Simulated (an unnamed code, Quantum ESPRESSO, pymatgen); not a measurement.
# Which functional reproduces the cell of Li6TeO6?, part 2 of 2

A determination of Li6TeO6 (Zeitschrift fuer Anorganische und Allgemeine Chemie 573 133 1989; from the Crystallography Open Database) has the symmetry R-3 by its coordinates and, in the standard setting, a = 7.9199 Å, c = 6.9644 Å; the temperature isn't stated. Of 1 other database entry left by a screen for date, conditions and known doubts (one for each paper, copies merged, outliers from papers on other subjects dropped), 1 agrees within 0.3 % on the edges; its volume differs by -0.1 %. The calculations give a static lattice, without the thermal and zero-point expansion that the measured cell holds, so a cell somewhat smaller than measured can be the better one. How near does each level of theory come, and at what cost?

Plane-wave DFT relaxations.

So far, conv a (Å): step 2 (PBEsol, the base run) 7.90.

## 4. LDA

Level of this step: DFT, LDA, plane waves, PAW files of the set soft_1, scalar-relativistic, no spin, cell and ions relaxed at zero pressure, no thermal or zero-point expansion; PAW set soft_1 (unnamed code).

The local density approximation comes next; it usually gives cells that are too small.

input.yaml reads:

```yaml
crystal:
  lattice:
    - [3.95995, 2.2862781985, 2.3214666667]
    - [-3.95995, 2.2862781985, 2.3214666667]
    - [0.0, -4.572556397, 2.3214666667]
  atoms:
    - { symbol: Li, position: [0.5912, 0.2941, 0.0876] }
    - { symbol: Li, position: [0.0876, 0.5912, 0.2941] }
    - { symbol: Li, position: [0.2941, 0.0876, 0.5912] }
    - { symbol: Li, position: [0.4088, 0.7059, 0.9124] }
    - { symbol: Li, position: [0.9124, 0.4088, 0.7059] }
    - { symbol: Li, position: [0.7059, 0.9124, 0.4088] }
    - { symbol: Te, position: [0.0, 0.0, 0.0] }
    - { symbol: O, position: [0.9366, 0.2212, 0.3198] }
    - { symbol: O, position: [0.3198, 0.9366, 0.2212] }
    - { symbol: O, position: [0.2212, 0.3198, 0.9366] }
    - { symbol: O, position: [0.0634, 0.7788, 0.6802] }
    - { symbol: O, position: [0.6802, 0.0634, 0.7788] }
    - { symbol: O, position: [0.7788, 0.6802, 0.0634] }
kpoints:
  mp_grid: { grid: [6, 6, 6] }
scf:
  occupations: { method: fermi_dirac, width: 0.05 }
hamiltonian:
  xc: lda
  pseudopotentials: { kind: paw, paw: { folder: soft_1 }, xc_functional: pbe }
relax:
  f_tol: 0.01
  max_steps: 60
  cell: { stress_tol: 0.02 }
output:
  forces: true
  stress: true
```

Launch:

```bash
$ dft run input.yaml --threads 4 --pin off --max-ram 8192MiB --backend cpu --events-out ev --progress --plain --runs-dir out
```

Numbers of over 12 decimals in the logs are rounded to 6 here.

The program printed:

```text
[...]
Crystal: 13 atoms, lattice volume = 126.105 Å³
Basis set: ecut = 420 eV, 2485 PW (Γ)
Bands: 48, of which v1, the nominal top of the filled ones, is band 35 counted from 1 (34 counted from 0)
Symmetry: 6 space group operations
[...]
k-points: 40 of 216
[...]
- { symbol: Li, position: [0.700850, 0.911428, 0.405791] }
    - { symbol: Te, position: [0, 0, 0] }
    - { symbol: O, position: [0.934728, 0.223954, 0.325526] }
    - { symbol: O, position: [0.325526, 0.934728, 0.223954] }
    - { symbol: O, position: [0.223954, 0.325526, 0.934728] }
    - { symbol: O, position: [0.065272, 0.776046, 0.674474] }
    - { symbol: O, position: [0.674474, 0.065272, 0.776046] }
    - { symbol: O, position: [0.776046, 0.674474, 0.065272] }
[key lines of the parts left out:]
SCF converged after 5 iterations
Free energy (F): -11378.402215 eV
Fermi energy:    6.638941 eV
P = ⅓ Tr σ = -0.0135 GPa (-0.135 kbar)
```

Wall time 19 s (4 threads of Intel Xeon 6975P-C (Granite Rapids), shared host); peak memory 0.68 GiB.

Conventional cell: a = 7.7699 Å (-1.89 %), c = 6.8496 Å (-1.65 %); volume 9.182 Å³ an atom.

LDA: volume error -5.3 %, against -0.7 % for PBEsol; the edges move by 1.59 % at most.

## 5. PBEsol (QE, GBRV)

Another program, Quantum ESPRESSO, with other potentials tests how much of the PBEsol result belongs to the implementation.

pw.in reads:

```
&control
  calculation = 'vc-relax'
  pseudo_dir = './'
  outdir = './tmp'
  disk_io = 'none'
  tstress = .true.
  tprnfor = .true.
  forc_conv_thr = 3.89e-04
  etot_conv_thr = 1.0e-4
  nstep = 60
/
&system
  ibrav = 0
  nat = 13
  ntyp = 3
  ecutwfc = 40
  ecutrho = 240
  occupations = 'smearing'
  smearing = 'fd'
  degauss = 0.00367
/
&electrons
  conv_thr = 6.5e-08
  mixing_beta = 0.4
  electron_maxstep = 120
/
&ions
/
&cell
  press_conv_thr = 0.15
/
ATOMIC_SPECIES
  Li 6.940 li_pbesol_v1.4.uspp.F.UPF
  Te 127.600 te_pbesol_v1.uspp.F.UPF
  O 15.999 o_pbesol_v1.2.uspp.F.UPF
CELL_PARAMETERS angstrom
  3.95995000 2.28627820 2.32146667
  -3.95995000 2.28627820 2.32146667
  0.00000000 -4.57255640 2.32146667
ATOMIC_POSITIONS crystal
  Li 0.59120000 0.29410000 0.08760000
  Li 0.08760000 0.59120000 0.29410000
  Li 0.29410000 0.08760000 0.59120000
  Li 0.40880000 0.70590000 0.91240000
  Li 0.91240000 0.40880000 0.70590000
  Li 0.70590000 0.91240000 0.40880000
  Te 0.00000000 0.00000000 0.00000000
  O 0.93660000 0.22120000 0.31980000
  O 0.31980000 0.93660000 0.22120000
  O 0.22120000 0.31980000 0.93660000
  O 0.06340000 0.77880000 0.68020000
  O 0.68020000 0.06340000 0.77880000
  O 0.77880000 0.68020000 0.06340000
K_POINTS automatic
  6 6 6 0 0 0
```

Launch:

```bash
$ OMP_NUM_THREADS=1 mpirun -n 4 pw.x -nk 4 -in pw.in > pw.x.log
```

The program printed:

```text
Program PWSCF v.7.5 starts

     This program is part of the open-source Quantum ESPRESSO suite
     for quantum simulation of materials; please cite
         "P. Giannozzi et al., J. Phys.:Condens. Matter 21 395502 (2009);
         "P. Giannozzi et al., J. Phys.:Condens. Matter 29 465901 (2017);
         "P. Giannozzi et al., J. Chem. Phys. 152 154105 (2020);
          URL
     in publications or presentations arising from this work. More details at

[...]
0.00000000   0.00000225   0.00000000            0.00        0.33        0.00
   0.00000000   0.00000000   0.00000261            0.00        0.00        0.38

     Message from routine punch:
     Nothing written, as per user request (disk_io='none')

     [... timings left out ...]
=------------------------------------------------------------------------------=
   JOB DONE.
=------------------------------------------------------------------------------=
[key lines of the parts left out:]
!    total energy              =    -306.83195271 Ry
the Fermi energy is     4.9844 ev
convergence has been achieved in  14 iterations
```

Conventional cell: a = 7.9538 Å (+0.43 %), c = 7.0400 Å (+1.08 %); volume 9.890 Å³ an atom.

PBEsol (QE, GBRV): volume error +2.0 %, against -0.7 % for PBEsol; the edges move by 1.19 % at most; the session doesn't test why, and the cutoff of that run wasn't checked.

## 6. r2SCAN-D4

r2SCAN-D4 changes the functional and adds a dispersion term at once. The cutoff is 500 eV.

input.yaml: that of step 4 with these lines changed.

```diff
@@ -24,4 +24,5 @@
 hamiltonian:
-  xc: lda
-  pseudopotentials: { kind: paw, paw: { folder: soft_1 }, xc_functional: pbe }
+  xc: r2scan
+  pseudopotentials: { kind: paw, paw: { folder: soft_1 } }
+  dispersion: d4
 relax:
```

Launch:

```bash
$ dft run input.yaml --threads 4 --pin off --max-ram 8192MiB --backend cpu --events-out ev --progress --plain --runs-dir out
```

The program printed:

```text
[...]
Crystal: 13 atoms, lattice volume = 126.105 Å³
Basis set: ecut = 500 eV, 3219 PW (Γ), exchange–correlation on 160×160×160 points (64 copies of the dense FFT grid, shifted against one another)
Bands: 48, of which v1, the nominal top of the filled ones, is band 35 counted from 1 (34 counted from 0)
Symmetry: 6 space group operations
[...]
k-points: 40 of 216
[...]
- { symbol: Li, position: [0.701649, 0.911525, 0.405827] }
    - { symbol: Te, position: [0, 0, 0] }
    - { symbol: O, position: [0.935807, 0.222621, 0.322809] }
    - { symbol: O, position: [0.322809, 0.935807, 0.222621] }
    - { symbol: O, position: [0.222621, 0.322809, 0.935807] }
    - { symbol: O, position: [0.064193, 0.777379, 0.677191] }
    - { symbol: O, position: [0.677191, 0.064193, 0.777379] }
    - { symbol: O, position: [0.777379, 0.677191, 0.064193] }
[key lines of the parts left out:]
SCF converged after 5 iterations
Free energy (F): -11647.802192 eV
Fermi energy:    6.577787 eV
P = ⅓ Tr σ = 0.0138 GPa (0.138 kbar)
```

It took 23 s on 4 threads; peak memory 1 GiB.

The PAW files were generated with PBE; the program regenerates their frozen core for this functional.

Conventional cell: a = 7.8562 Å (-0.80 %), c = 6.9142 Å (-0.72 %); volume 9.476 Å³ an atom.

r2SCAN-D4: volume error -2.3 %, against -0.7 % for PBEsol; the edges move by 0.62 % at most.

## 7. PBEsol-D3(BJ) (QE, GBRV)

PBEsol-D3(BJ) is run here in Quantum ESPRESSO, with its own potentials, so level and implementation change together.

pw.in: that of step 5 with these lines changed.

```diff
@@ -20,2 +20,5 @@
   degauss = 0.00367
+  vdw_corr = 'dft-d3'
+  dftd3_version = 4
+  dftd3_threebody = .false.
 /
```

Launch:

```bash
$ OMP_NUM_THREADS=1 mpirun -n 4 pw.x -nk 4 -in pw.in > pw.x.log
```

The program printed:

```text
[banner, memory and clock lines left out]
Program PWSCF v.7.5 starts

          URL

     Message from routine setup:
     using ibrav=0 with symmetry is DISCOURAGED, use correct ibrav instead

     G-vector sticks info

     bravais-lattice index     =            0
     lattice parameter (alat)  =       9.6907  a.u.
     unit-cell volume          =     850.9991 (a.u.)^3
     number of atoms/cell      =           13
[...]
Message from routine punch:
     Nothing written, as per user request (disk_io='none')

     [... timings left out ...]
Note: The following floating-point exceptions are signalling: IEEE_UNDERFLOW_FLAG IEEE_DENORMAL
Note: The following floating-point exceptions are signalling: IEEE_UNDERFLOW_FLAG IEEE_DENORMAL
Note: The following floating-point exceptions are signalling: IEEE_UNDERFLOW_FLAG IEEE_DENORMAL
Note: The following floating-point exceptions are signalling: IEEE_UNDERFLOW_FLAG IEEE_DENORMAL
[key lines of the parts left out:]
!    total energy              =    -307.01145442 Ry
the Fermi energy is     5.6579 ev
convergence has been achieved in  12 iterations
```

Conventional cell: a = 7.8416 Å (-0.99 %), c = 6.8758 Å (-1.27 %); volume 9.389 Å³ an atom.

PBEsol-D3(BJ) (QE, GBRV): volume error -3.2 %, against -0.7 % for PBEsol; the edges move by 1.17 % at most.

## 8. Side by side

| run | Δa (%) | Δc (%) | c/a | ΔV (%) | largest atom shift from the start (Å) | wall time |
| --- | --- | --- | --- | --- | --- | --- |
| PBEsol | -0.31 | -0.10 | 0.8811 | -0.7 | 0.020 | 16 s |
| LDA | -1.89 | -1.65 | 0.8816 | -5.3 | 0.033 | 19 s |
| PBEsol (QE, GBRV) | +0.43 | +1.08 | 0.8851 | +2.0 | 0.051 | – |
| r2SCAN-D4 | -0.80 | -0.72 | 0.8801 | -2.3 | 0.023 | 23 s |
| PBEsol-D3(BJ) (QE, GBRV) | -0.99 | -1.27 | 0.8768 | -3.2 | 0.092 | – |

The measured c/a is 0.8794. Shifts are changes of fractional coordinates times the final cell. The unnamed code times are on 4 threads of Intel Xeon 6975P-C (Granite Rapids), shared host.

## 9. Results

| Property | Result |
| --- | --- |
| measured volume | 9.700 Å³ an atom |
| range over the levels shown, base settings | -5.3 to -0.7 % |
| a, PBEsol | 7.8956 Å (measured 7.9199 Å) |
| c, PBEsol | 6.9572 Å (measured 6.9644 Å) |

**Reading.** Among the levels shown here at base settings, second runs of a level in another program or with other potentials apart, nearest the measured volume is PBEsol (-0.7 %) and furthest LDA (-5.3 %). Thermal and zero-point motion add to the measured volume, from a few tenths of a percent in stiff or open networks to a few percent in soft salts, soft metals and crystals of the lightest elements, and a static lattice lacks it, so the fair target lies somewhat below the measured value, by an amount that wasn't calculated. The order among levels that lie close together is therefore not settled, and convergence was looked at for the base level at most. PBEsol adds 4.6 points of volume to LDA, and both lie below the measurement. PBEsol (QE, GBRV) lands +2.7 points from the PBEsol run in the unnamed code (single edges by up to 1.2 %); the session doesn't test why, and the cutoff of that run wasn't checked. No denser mesh or higher cutoff was run at the base level, so convergence in that isn't shown. No run shown here has spin-orbit coupling, which can matter for elements this heavy. Among the unnamed-code levels shown, wall times run from 16 s (PBEsol) to 23 s (r2SCAN-D4); they depend on the number of relaxation steps and on a shared host as well as on the functional. The series held 2 more runs that this account leaves out, of which 1 didn't finish. A further level at base settings is among them, so «nearest», «furthest» and the ranges hold for the levels shown alone.

[Logs are printed without paths, hosts, clocks, repeated set-up lines and the standing remarks that a program may print on its own settings, such as how far it seeks lower states.]

[Hosts, paths, dates, database ids (printed as entryN), source tags and the programs' standing remarks are cut or masked in the printed files.]

[Quantum ESPRESSO's closing line is left out.]
